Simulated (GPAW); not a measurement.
Computed O K edges (GPAW, LDA, excited-electron core hole (neutral cell), supercells with 5.8 to 6.9 Å between holes, Gaussian full width 0.9 eV up to 4 eV, rising linearly to 3.5 eV at 25 eV, without spin-orbit coupling) of these absorbers are given in random order:
A. AlWO4 (Cmmm): 1 Al at 1.89 Å and 2 W at 2.01 Å (distorted trigonal planar, site symmetry m2m)
B. LiTiO2 (R3m): 3 Ti at 2.07 Å and 3 Li at 2.13 Å (octahedral, site symmetry 3m)
C. BaIrO3 (Pm-3m): 2 Ir at 2.05 Å (linear, site symmetry 4/mmm)

Energy from 524.6 eV of photon energy (total-energy differences, less 8.8 eV, the free-atom term for the hole's spin); mean of 1 over the first 20 eV. In the free atom LDA prices this hole about 4 eV below PBE, which is itself good to a few eV.

```tsv
E (eV)	spectrum 1	spectrum 2	spectrum 3
-2.0	0.00	0.00	0.00
-1.0	0.00	0.00	0.00
0.0	0.43	0.00	0.00
1.0	1.00	0.08	0.27
2.0	0.70	1.01	0.76
3.0	0.94	1.10	0.54
4.0	1.78	1.27	0.24
5.0	1.64	1.38	1.21
6.0	1.73	0.78	1.59
7.0	0.77	1.52	0.81
8.0	0.71	0.65	1.07
9.0	1.27	1.37	1.41
10.0	1.28	1.35	1.81
11.0	1.12	1.43	2.03
12.0	1.12	1.83	2.12
13.0	0.96	1.95	1.77
14.0	0.80	1.41	0.92
15.0	0.81	0.79	0.60
16.0	0.85	0.34	0.53
17.0	0.82	0.20	0.43
18.0	0.67	0.26	0.39
19.0	0.50	0.42	0.45
20.0	0.44	0.47	0.55
21.0	0.46	0.43	0.61
22.0	0.47	0.43	0.61
23.0	0.48	0.50	0.59
24.0	0.52	0.56	0.55
25.0	0.58	0.59	0.51
26.0	0.70	0.60	0.50
27.0	0.86	0.61	0.52
28.0	1.03	0.65	0.55
29.0	1.14	0.80	0.60
30.0	1.17	1.09	0.69
31.0	1.14	1.47	0.87
32.0	1.07	1.73	1.11
```

Q: Which spectrum belongs to which crystal?

Spectrum 1 is C (rising edge 524.8 eV, maxima 0.8 eV (1.04), 4.1 eV (1.80) and 5.6 eV (1.84) above its zero). Spectrum 2 is B (rising edge 526.2 eV, maxima 0.9 eV (1.16), 2.9 eV (2.00) and 11.0 eV (2.02) above its zero). Spectrum 3 is A (rising edge 526.0 eV, maxima 0.5 eV (0.79), 4.3 eV (2.38) and 10.9 eV (2.13) above its zero). After the best relative shift (up to 4 eV allowed) the most alike pair, LiTiO2 (R3m) and AlWO4 (Cmmm), differs by 39 % r.m.s., the least alike, BaIrO3 (Pm-3m) and AlWO4 (Cmmm), by 49 %. Between 0 and 20 eV on the axis shown, these two part most near 4.2 eV, where BaIrO3 (Pm-3m) is higher by 1.6. The rising edges span 1.4 eV, lowest for BaIrO3 (Pm-3m).

 Lifetime broadening is put in by hand, and intensities beyond about 20 eV depend on it. Meshes are coarse enough for small ripples in AlWO4 (Cmmm), LiTiO2 (R3m) and BaIrO3 (Pm-3m). An odd electron count makes a spin-paired run metallic (right for a metal, not for a magnetic or distorted insulator) in AlWO4 (Cmmm), LiTiO2 (R3m) and BaIrO3 (Pm-3m). No gap over 0.35 eV is found on the unit cell's mesh (right for a metal, a fault of the functional for a small-gap or correlated insulator) in AlWO4 (Cmmm), LiTiO2 (R3m) and BaIrO3 (Pm-3m). Some cells keep the holes under 6.5 Å apart, so shapes are probably not fully converged. AlWO4 (Cmmm) and LiTiO2 (R3m) have several inequivalent sites of the absorber; only the listed one is shown, while a measurement adds them all. The structures are entries of the Crystallography Open Database and the Materials Project (computed), used as given.

Measured cost of this study's runs, whether or not they are used above (GPAW, LDA, cutoff 500 eV), on shared hosts:

| run | formula | atoms | k-mesh | spectrum's k-mesh | empty bands | core hole | hardware | wall time |
| --- | --- | --- | --- | --- | --- | --- | --- | --- |
| SCF | BaIrO3 | 5 | 6×6×6 | – | – | – | 4 MPI ranks of AMD EPYC 7R32 (Zen 2) | 14 s |
| SCF | BaIrO3 | 10 | 5×5×5 | – | – | – | 4 MPI ranks of AMD EPYC 7R32 (Zen 2) | 23 s |
| core-level spectrum | BaIrO3 | 10 | 5×5×5 | 6×6×6 | 95 | XCH | 4 MPI ranks of AMD EPYC 7R32 (Zen 2) | 71 s |
| SCF | LiTiO2 | 4 | 10×10×10 | – | – | – | 4 MPI ranks of Arm Neoverse V2 | 65 s |
| SCF | LiTiO2 | 28 | 3×3×3 | – | – | – | 4 MPI ranks of Arm Neoverse V2 | 2 min |
| core-level spectrum | LiTiO2 | 28 | 3×3×3 | 4×4×4 | 198 | XCH | 4 MPI ranks of Arm Neoverse V2 | 12 min |
| SCF | AlWO4 | 6 | 6×6×9 | – | – | – | 4 MPI ranks of Arm Neoverse V2 | 13 s |
| SCF | AlWO4 | 30 | 3×3×3 | – | – | – | 4 MPI ranks of Arm Neoverse V2 | 2.4 min |
| core-level spectrum | AlWO4 | 30 | 3×3×3 | 4×3×4 | 204 | XCH | 4 MPI ranks of Arm Neoverse V2 | 14 min |

[Logs are printed without paths, hosts, clocks, repeated set-up lines and the standing remarks that a program may print on its own settings, such as how far it seeks lower states.]

[Hosts, paths, dates, database ids (printed as entryN), source tags and the programs' standing remarks are cut or masked in the printed files.]
